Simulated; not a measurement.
Entries from a set of simulations; values are calculated unless marked as measured.

**ZnAg (Pm-3m): phonons and vibrational spectra**

Symmetry: Pm-3m, No. 221, cubic system. The conventional cell has a = 3.117 Å, b = 3.117 Å, c = 3.117 Å, α = 90.00°, β = 90.00°, γ = 90.00°. Nearest to Zn lie 8 Ag at 2.70 Å. Nearest to Ag lie 8 Zn at 2.70 Å. Farther neighbours are not listed.

- method: DFT PBEsol, scalar-relativistic, plane waves, PAW; PAW set soft_1
- program: unnamed code
- settings of one run: cutoff 420 eV, 16×16×16 k-mesh, 4×4×4 q-mesh, Methfessel-Paxton occupations, smearing width 0.2 eV, PAW set soft 1
- cost: 4 runs, 9.8 min in all on 4 threads of Arm Neoverse V1, shared host (the runs of this entry)
- notes: The program’s warnings: eigensolver not converged. With no gap, or one that is small against the smearing, the frequencies hang on the k mesh and the smearing, most of all near Kohn anomalies. The phonon runs are without spin polarisation, although the cell has an odd electron count. The PAW files were made for PBE and serve the other functionals too. A phonon run warned that its eigensolver left some bands unconverged in a pass. These are harmonic frequencies at zero temperature: anharmonic shifts, linewidths and thermal expansion are left out.
- space group after relaxation (within 0.01 Å): Pm-3m
- volume per atom: 15.1 Å³
- electronic character: no gap on this mesh
- highest optical mode at the zone centre (no LO-TO term): 162 cm⁻¹
- lowest optical zone-centre mode: 162 cm⁻¹
- lowest mode on the q mesh (acoustic modes at Γ apart): 17.8 cm⁻¹
- highest frequency on the path or at a solved wavevector: 189 cm⁻¹
- zero-point energy per atom: 21.5 meV
- heat capacity at 300 K: 24.2 J/(mol atoms K)
- vibrational entropy at 300 K: 42.9 J/(mol atoms K)
- Debye temperature (second moment): 233 K
- imaginary modes on the 4×4×4 q mesh: none

The structure is a minimum as far as tested: no mode is imaginary at the 10 irreducible wavevectors of the 4×4×4 mesh, and the softest away from the acoustic zeros lies at 18 cm⁻¹. The optical modes at Γ form one degenerate level at 162 cm⁻¹.

[Hosts, paths, dates, database ids (printed as entryN), source tags and the programs' standing remarks are cut or masked in the printed files.]
